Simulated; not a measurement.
# Magnetic state of Mn2Sb from several starts

A self-consistent run ends on one state, which hangs on the start. Several orders of Mn2Sb are therefore started and their energies compared.

Main program and level: unnamed code; PBEsol; plane-wave spin-polarised DFT, collinear, default PAW files, self-consistent single point.

Report form: the programs' logs are mostly left out.

### 1. Starting point

The structure is tetragonal, space group P4/nmm (No. 129). Conventional cell: a = 4.078 Å, b = 4.078 Å, c = 6.557 Å, α = 90.00°, β = 90.00°, γ = 90.00°. Mn has 4 Sb at 2.74 Å and 8 Mn at 2.79 to 2.88 Å nearest. Nearest to Mn lie 4 Mn at 2.79 Å and 5 Sb at 2.83 to 2.88 Å. Nearest to Sb lie 9 Mn at 2.74 to 2.88 Å. Farther neighbours are not listed.

### 2. Start 1: ferro ++++

The first start has every moment pointing the same way.

File input.yaml:

```yaml
crystal:
  lattice:
    - [4.078, 0.0, 0.0]
    - [0.0, 4.078, 0.0]
    - [0.0, 0.0, 6.557]
  atoms:
    - { symbol: Mn, position: [0.0, 0.0, 0.0], spin: 3.5 }
    - { symbol: Mn, position: [0.5, 0.5, 0.0], spin: 3.5 }
    - { symbol: Mn, position: [0.5, 0.0, 0.2897], spin: 3.5 }
    - { symbol: Mn, position: [0.0, 0.5, 0.7103], spin: 3.5 }
    - { symbol: Sb, position: [0.5, 0.0, 0.7207] }
    - { symbol: Sb, position: [0.0, 0.5, 0.2793] }
magnetization:
  spin_polarized: true
kpoints:
  mp_grid: { grid: [10, 10, 6] }
hamiltonian:
  xc: pbesol
scf:
  occupations: { method: fermi_dirac, width: 0.15 }
  lower_state_search: "off"
checkpoint:
  write: ground.run
  compress: false
  write_wavefunctions: false
  write_every: 100000
```

Command:

```bash
dft run input.yaml --threads 8 --pin off --max-ram 15360MiB --backend cpu --events-out ev --progress --plain --runs-dir out
```

It took 14 s on 8 threads of Arm Neoverse V2, shared host; peak memory 1.1 GiB.

Site moment by atom:

```
atom  site moment (μB)
 Mn1              2.65
 Mn2              2.65
 Mn3              3.57
 Mn4              3.57
 Sb5             -0.09
 Sb6             -0.09
```

The run ends ferromagnetic, with moments up to 3.57 μB.

### 3. Start 2: antiferro ++−−

Now an order with opposed moments, at the same cutoff and smearing.

input.yaml, the sections that differ from step 2:

```yaml
crystal:
  lattice:
    - [4.078, 0.0, 0.0]
    - [0.0, 4.078, 0.0]
    - [0.0, 0.0, 6.557]
  atoms:
    - { symbol: Mn, position: [0.0, 0.0, 0.0], spin: 3.5 }
    - { symbol: Mn, position: [0.5, 0.5, 0.0], spin: 3.5 }
    - { symbol: Mn, position: [0.5, 0.0, 0.2897], spin: -3.5 }
    - { symbol: Mn, position: [0.0, 0.5, 0.7103], spin: -3.5 }
    - { symbol: Sb, position: [0.5, 0.0, 0.7207] }
    - { symbol: Sb, position: [0.0, 0.5, 0.2793] }
output:
  write_density: true
  write_potential: true
  elf: true
  volumetric_format: npy
# magnetization, kpoints, hamiltonian, scf, checkpoint: as in step 2
```

Elapsed: 16 s, on 8 threads; peak memory 1.2 GiB; 1.9 min of CPU time.

Site moment by atom:

```
atom  site moment (μB)
 Mn1              2.62
 Mn2              2.62
 Mn3             -3.71
 Mn4             -3.71
 Sb5             -0.02
 Sb6             -0.02
```

The run ends ferrimagnetic, with moments up to 3.71 μB, 61.5 meV an atom below the first run in free energy.

Spin density in the ac plane at fractional y = 0.000, with atoms of Mn and Sb within 0.2 Å of it.

Ten even steps from '_' (-6.6 e/Å³) to '@' (4.7 e/Å³), each cell a mean:
```
%%##**++++++++++++++++****%%
******++++++++++++++++++****
****++++++++++++++++++++++**
++++++++++++++++++++++++++++
++++++++++++++++++++++++++++
++++++++++++++++++++++++++++
++++++++++++++++++++++++++++
++++++++++++++++++++++++++++
++++++++++++++++++++++++++++
++++++++++++++++++++++++++++
++++++++++++++++++++++++++++
++++++++++++++++++++++++++++
++++++++++++++++++++++++++++
++++++++++++====++++++++++++
++++++++++==::..--++++++++++
++++++++++==..__::==++++++++
++++++++++++----==++++++++++
++++++++++++++++++++++++++++
**++++++++++++++++++++++++++
******++++++++++++++++++****
%%##**++++++++++++++++****##
@@%%****++++++++++++++**##%%
```
Columns run along a (4.1 Å), rows up along c (6.6 Å). Atoms in or near the plane, at fractional coordinates: Mn at (0.00, 0.00), Mn at (0.50, 0.29), Sb at (0.50, 0.72).

Valence density in the ac plane at fractional y = 0.000, with atoms of Mn and Sb within 0.2 Å of it. It is the smooth field of the valence electrons, not physical close to the nuclei.

Ten steps, logarithmic in the rise over the least value, from '_' (0 e/Å³) to '@' (25 e/Å³), each cell a mean:
```
@@%%==::..________....::**%%
**++--................::==**
::::......::::::::........::
........::--====--::........
____....--++####**==::....__
____....--**%%@@%%++::..____
____....--++%%@@##++::..____
______..::==****++--::..____
________..::------::..______
________....::::....________
__________..........________
__________........__________
________....----::..________
________..--****++--..______
______..--**%%@@%%++..______
______..--**@@@@%%++::..____
______..::++##%%##==....____
..........--++++==::........
::::......................::
++==::..................--==
%%##==::..__________..::++%%
@@%%++::..__________..--##@@
```
Columns run along a (4.1 Å), rows up along c (6.6 Å). Atoms in or near the plane, at fractional coordinates: Mn at (0.00, 0.00), Mn at (0.50, 0.29), Sb at (0.50, 0.72).

ELF in the ac plane at fractional y = 0.000, with atoms of Mn and Sb within 0.2 Å of it. It is the smooth field of the valence electrons, not physical close to the nuclei.

Ten even steps from '0' (0.00) to '9' (0.89), each cell a mean:
```
97412333331258
65213444442135
22134433344212
12344322234421
23443200024543
23543100013443
23443100024442
12454210134532
11355433445521
01246655565410
00124555554210
00112222222110
01111123211111
11111356531111
12112689851122
22213699852122
22322478641232
22332245422332
21233211123321
43223322233224
87312332332257
98421233321269
```
Columns run along a (4.1 Å), rows up along c (6.6 Å). Atoms in or near the plane, at fractional coordinates: Mn at (0.00, 0.00), Mn at (0.50, 0.29), Sb at (0.50, 0.72).

### 4. Run 3 (antiferro +−+−)

The density is converged from the given moments; the state reached depends on that start.

input.yaml, the sections that differ from step 3:

```yaml
crystal:
  lattice:
    - [4.078, 0.0, 0.0]
    - [0.0, 4.078, 0.0]
    - [0.0, 0.0, 6.557]
  atoms:
    - { symbol: Mn, position: [0.0, 0.0, 0.0], spin: 3.5 }
    - { symbol: Mn, position: [0.5, 0.5, 0.0], spin: -3.5 }
    - { symbol: Mn, position: [0.5, 0.0, 0.2897], spin: 3.5 }
    - { symbol: Mn, position: [0.0, 0.5, 0.7103], spin: -3.5 }
    - { symbol: Sb, position: [0.5, 0.0, 0.7207] }
    - { symbol: Sb, position: [0.0, 0.5, 0.2793] }
# magnetization, kpoints, hamiltonian, scf, checkpoint: as in step 3
# output: removed
```

The job ended after 42 s (8 threads; peak memory 1.6 GiB).

Site moment by atom:

```
atom  site moment (μB)
 Mn1              2.69
 Mn2             -2.69
 Mn3              3.59
 Mn4             -3.59
 Sb5              0.00
 Sb6              0.00
```

The run ends antiferromagnetic, with moments up to 3.59 μB, 14.8 meV an atom below the first run in free energy.

### 5. Start 4: antiferro q=(1/2,1/2,0) +−+−+−+−

Wavevectors q are in fractions of the reciprocal vectors of the first cell as typed.

This order needs a doubled cell of 12 atoms.

input.yaml, the sections that differ from step 4:

```yaml
crystal:
  lattice:
    - [8.156, 0.0, 0.0]
    - [4.078, 4.078, 0.0]
    - [0.0, 0.0, 6.557]
  atoms:
    - { symbol: Mn, position: [0.0, 0.0, 0.0], spin: 3.5 }
    - { symbol: Mn, position: [0.5, 0.0, 0.0], spin: -3.5 }
    - { symbol: Mn, position: [0.0, 0.5, 0.0], spin: 3.5 }
    - { symbol: Mn, position: [0.5, 0.5, 0.0], spin: -3.5 }
    - { symbol: Mn, position: [0.25, 0.0, 0.2897], spin: 3.5 }
    - { symbol: Mn, position: [0.75, 0.0, 0.2897], spin: -3.5 }
    - { symbol: Mn, position: [0.75, 0.5, 0.7103], spin: 3.5 }
    - { symbol: Mn, position: [0.25, 0.5, 0.7103], spin: -3.5 }
    - { symbol: Sb, position: [0.25, 0.0, 0.7207] }
    - { symbol: Sb, position: [0.75, 0.0, 0.7207] }
    - { symbol: Sb, position: [0.75, 0.5, 0.2793] }
    - { symbol: Sb, position: [0.25, 0.5, 0.2793] }
kpoints:
  mp_grid: { grid: [5, 10, 6] }
# magnetization, hamiltonian, scf, checkpoint: as in step 4
```

It took 34 s on 8 threads; peak memory 3.4 GiB; 4.1 min of CPU time.

The run ends antiferromagnetic, with moments up to 3.60 μB, 2.31 meV an atom below the first run in free energy.

### 6. Run 5 (antiferro q=(0,0,1/2) +−+−+−−+)

A self-consistent run from these starting moments shows which magnetic state they lead to.

This order needs a doubled cell of 12 atoms.

This run holds the same structure in another cell (a 8.156 → 4.078 Å, b 5.767 → 4.078 Å, c 6.557 → 13.114 Å, γ 45.0 → 90.0°).

input.yaml, the sections that differ from step 5:

```yaml
crystal:
  lattice:
    - [4.078, 0.0, 0.0]
    - [0.0, 4.078, 0.0]
    - [0.0, 0.0, 13.114]
  atoms:
    - { symbol: Mn, position: [0.0, 0.0, 0.0], spin: 3.5 }
    - { symbol: Mn, position: [0.0, 0.0, 0.5], spin: -3.5 }
    - { symbol: Mn, position: [0.5, 0.5, 0.0], spin: 3.5 }
    - { symbol: Mn, position: [0.5, 0.5, 0.5], spin: -3.5 }
    - { symbol: Mn, position: [0.5, 0.0, 0.14485], spin: 3.5 }
    - { symbol: Mn, position: [0.5, 0.0, 0.64485], spin: -3.5 }
    - { symbol: Mn, position: [0.0, 0.5, 0.35515], spin: -3.5 }
    - { symbol: Mn, position: [0.0, 0.5, 0.85515], spin: 3.5 }
    - { symbol: Sb, position: [0.5, 0.0, 0.36035] }
    - { symbol: Sb, position: [0.5, 0.0, 0.86035] }
    - { symbol: Sb, position: [0.0, 0.5, 0.13965] }
    - { symbol: Sb, position: [0.0, 0.5, 0.63965] }
kpoints:
  mp_grid: { grid: [10, 10, 3] }
# magnetization, hamiltonian, scf, checkpoint: as in step 5
```

Wall time 11 s (8 threads); peak memory 2.2 GiB.

The run ends antiferromagnetic, with moments up to 3.55 μB, 4.61 meV an atom above the first run in free energy.

### 7. Run 6 (antiferro q=(0,1/2,0) +−+−+−+−)

The cell is doubled to 12 atoms to hold this order.

This run holds the same structure in another cell (b 4.078 → 8.156 Å, c 13.114 → 6.557 Å).

input.yaml, the sections that differ from step 6:

```yaml
crystal:
  lattice:
    - [4.078, 0.0, 0.0]
    - [0.0, 8.156, 0.0]
    - [0.0, 0.0, 6.557]
  atoms:
    - { symbol: Mn, position: [0.0, 0.0, 0.0], spin: 3.5 }
    - { symbol: Mn, position: [0.0, 0.5, 0.0], spin: -3.5 }
    - { symbol: Mn, position: [0.5, 0.25, 0.0], spin: 3.5 }
    - { symbol: Mn, position: [0.5, 0.75, 0.0], spin: -3.5 }
    - { symbol: Mn, position: [0.5, 0.0, 0.2897], spin: 3.5 }
    - { symbol: Mn, position: [0.5, 0.5, 0.2897], spin: -3.5 }
    - { symbol: Mn, position: [0.0, 0.25, 0.7103], spin: 3.5 }
    - { symbol: Mn, position: [0.0, 0.75, 0.7103], spin: -3.5 }
    - { symbol: Sb, position: [0.5, 0.0, 0.7207] }
    - { symbol: Sb, position: [0.5, 0.5, 0.7207] }
    - { symbol: Sb, position: [0.0, 0.25, 0.2793] }
    - { symbol: Sb, position: [0.0, 0.75, 0.2793] }
kpoints:
  mp_grid: { grid: [10, 5, 6] }
# magnetization, hamiltonian, scf, checkpoint: as in step 6
```

Wall time 34 s (8 threads); peak memory 3.5 GiB; 4.2 min of CPU time.

The run ends antiferromagnetic, with moments up to 3.59 μB, 3.47 meV an atom below the first run in free energy.

### 8. The states side by side

Lowest of the starts tried; no proof of the ground state. Ranking, by row:

```
                     typed order        final state  order kept  energy over the lowest (meV an atom)  energy (meV a magnetic atom)  largest moment (μB)  net moment (μB a cell)  atoms
                  antiferro ++--      ferrimagnetic         yes                                     0                             0                3.706                    -2.4      6
                  antiferro +-+-  antiferromagnetic         yes                                 46.67                            70                3.586                       0      6
  antiferro q=(0,1/2,0) +-+-+-+-  antiferromagnetic         yes                                 58.02                         87.03                3.586                       0     12
antiferro q=(1/2,1/2,0) +-+-+-+-  antiferromagnetic         yes                                 59.18                         88.77                  3.6                       0     12
                      ferro ++++      ferromagnetic         yes                                 61.49                         92.23                3.571                   12.54      6
  antiferro q=(0,0,1/2) +-+-+--+  antiferromagnetic         yes                                  66.1                         99.15                 3.55                       0     12
```

### 9. Check by the couplings

Couplings from a run on the lowest state (constrained moments), the nearest shells, then any above a tenth of the largest J:

```
 pair  distance (Å)  mean J (meV)  range within the shell (meV)
Mn–Mn          2.79         -5.90                             0
Mn–Mn          2.88         -29.4                             0
Mn–Mn          3.99         0.864                             0
Mn–Mn          4.08         0.554                           7.8
Mn–Mn          4.77         -3.70                             0
Mn–Mn          4.94         -4.05                             0
Mn–Mn          5.08         -4.38                             0
Mn–Mn          5.77         0.936                           6.3
Mn–Mn          6.56         -2.52                           4.5
```

With E = −Σ J e·e over ordered pairs, summed pair by pair out to 8.65 Å, the orders cost (meV a magnetic atom):

```
                     typed order  self-consistent  from the couplings
                  antiferro ++--              0.0                 0.0
                  antiferro +-+-             70.0               -62.0
  antiferro q=(0,1/2,0) +-+-+-+-             87.0                15.0
antiferro q=(1/2,1/2,0) +-+-+-+-             88.8                 9.4
                      ferro ++++             92.2               132.7
  antiferro q=(0,0,1/2) +-+-+--+             99.2               103.5
```

### 10. Results

```
lowest state found                : ferrimagnetic (typed antiferro ++−−)
largest site moment in that state : 3.71 μB
net moment a cell in that state   : -2.4 μB
next state                        : antiferromagnetic, 70.0 meV a magnetic atom higher
```

In words: Of the runs that finished, the ferrimagnetic state from the start «antiferro ++−−» lies lowest, with moments up to 3.71 μB, 70 meV a magnetic atom below the next, an antiferromagnetic state. A coupling run on the lowest state with moments reads a negative rotation (-621 meV a cell at q = (0.00, 0.10, -0.50) of its cell, a point of a coarse mesh), so another order, collinear or not, may lie lower; for orders in the ranking the self-consistent energies outweigh this reading. The couplings rank the orders otherwise than the self-consistent runs; why was not tested. These are free energies at a smearing of 0.15 eV; extrapolated to zero width the step to the next state is 83.0 meV a magnetic atom.

Caveats: Only free energies at a smearing of 0.15 eV are compared; with states at the Fermi level the differences shift at zero width. Only 6 distinct collinear end states were compared; further patterns, canted and longer-period orders are not in the ranking. The cell is a database entry; whether it is the phase that this substance takes at low temperature was not checked, so the results belong to this structure alone. The program's own search for lower states was off in the run that this rests on.

[Logs and program files are shortened in this print: banners, set-up blocks, solver, clock and traceback lines can be left out without a mark of their own.]

[Logs are printed without paths, hosts, clocks, repeated set-up lines and the standing remarks that a program may print on its own settings, such as how far it seeks lower states.]

[Hosts, paths, dates, database ids (printed as entryN), source tags and the programs' standing remarks are cut or masked in the printed files.]

[Where a cell is said to come from a database of computed structures, the database is the Materials Project.]
